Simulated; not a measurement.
## CaSe (Fm-3m): ε∞ against volume

The cell of CaSe (Fm-3m) is scaled evenly and the response computed anew at each volume, on one mesh.

Symmetry: Fm-3m, No. 225, cubic system. Conventional cell: a = 5.912 Å, b = 5.912 Å, c = 5.912 Å, α = 90.00°, β = 90.00°, γ = 90.00°. Se on site b has 6 Ca at 2.96 Å as nearest neighbours. Ca on site a is surrounded by 6 Se at 2.96 Å.

Method: PBEsol, independent particles, k-mesh 8×8×8 with interpolation inside its cells, Gaussian parameter 0.1 eV.

Launch of the response step: `dft run input.yaml --threads 4 --pin off --max-ram 8192MiB --backend cpu --events-out ev --progress --plain --runs-dir out`. The series took 34 s in all, on 4 threads of AMD EPYC 7B13 (Zen 3) (shared host).

| V/V₀ | V (Å³, primitive cell) | ε∞ |
| --- | --- | --- |
| 0.94 | 48.56 | ? |
| 0.96 | 49.59 | 6.438 |
| 0.98 | 50.63 | 6.375 |
| 1.00 | 51.66 | 6.319 |
| 1.02 | 52.69 | 6.268 |
| 1.04 | 53.73 | 6.223 |
| 1.06 | 54.76 | 6.183 |

For small changes the quantity should be close to linear in ln V.

Working, on the rows shown:

| x = ln(V/V₀) | y = ε∞ |
| --- | --- |
| -0.040822 | 6.438 |
| -0.0202027 | 6.375 |
| 0 | 6.319 |
| 0.0198026 | 6.268 |
| 0.0392207 | 6.223 |
| 0.0582689 | 6.183 |

Means: x̄ = 0.0093779, ȳ = 6.301. Σ(x − x̄)(y − ȳ) = -0.01768, Σ(x − x̄)² = 0.006873. Slope = -0.01768 / 0.006873 = -2.572; intercept = ȳ − slope · x̄ = 6.3251. The line misses the rows shown by at most 0.0079.

**Question.** Predict the last column of the withheld row from the fit.

**Answer.** At x = -0.061875 the line gives y = 6.4843. The run gave 6.509, so the extrapolation is off by 0.025, 8 % of the range in the table. Beyond its data the fit drifts from the curve.

Between the rows on either side of x = 0 the slope is (6.268 − 6.375) / (0.019803 − (-0.020203)) = -2.675. So d ln ε∞/d ln V = -0.42 at V₀: ε∞ rises under slight compression. Fixed polarisabilities with Lorentz local fields (Clausius-Mossotti) would give −(ε − 1)(ε + 2)/3ε = -2.33, so the polarisability itself falls as the cell is compressed. The cell comes from an older database entry, whose edges can be off by a per cent or so. Excitons are left out and so are local fields; PBEsol gaps are as a rule too small. Spin-orbit coupling is left out.
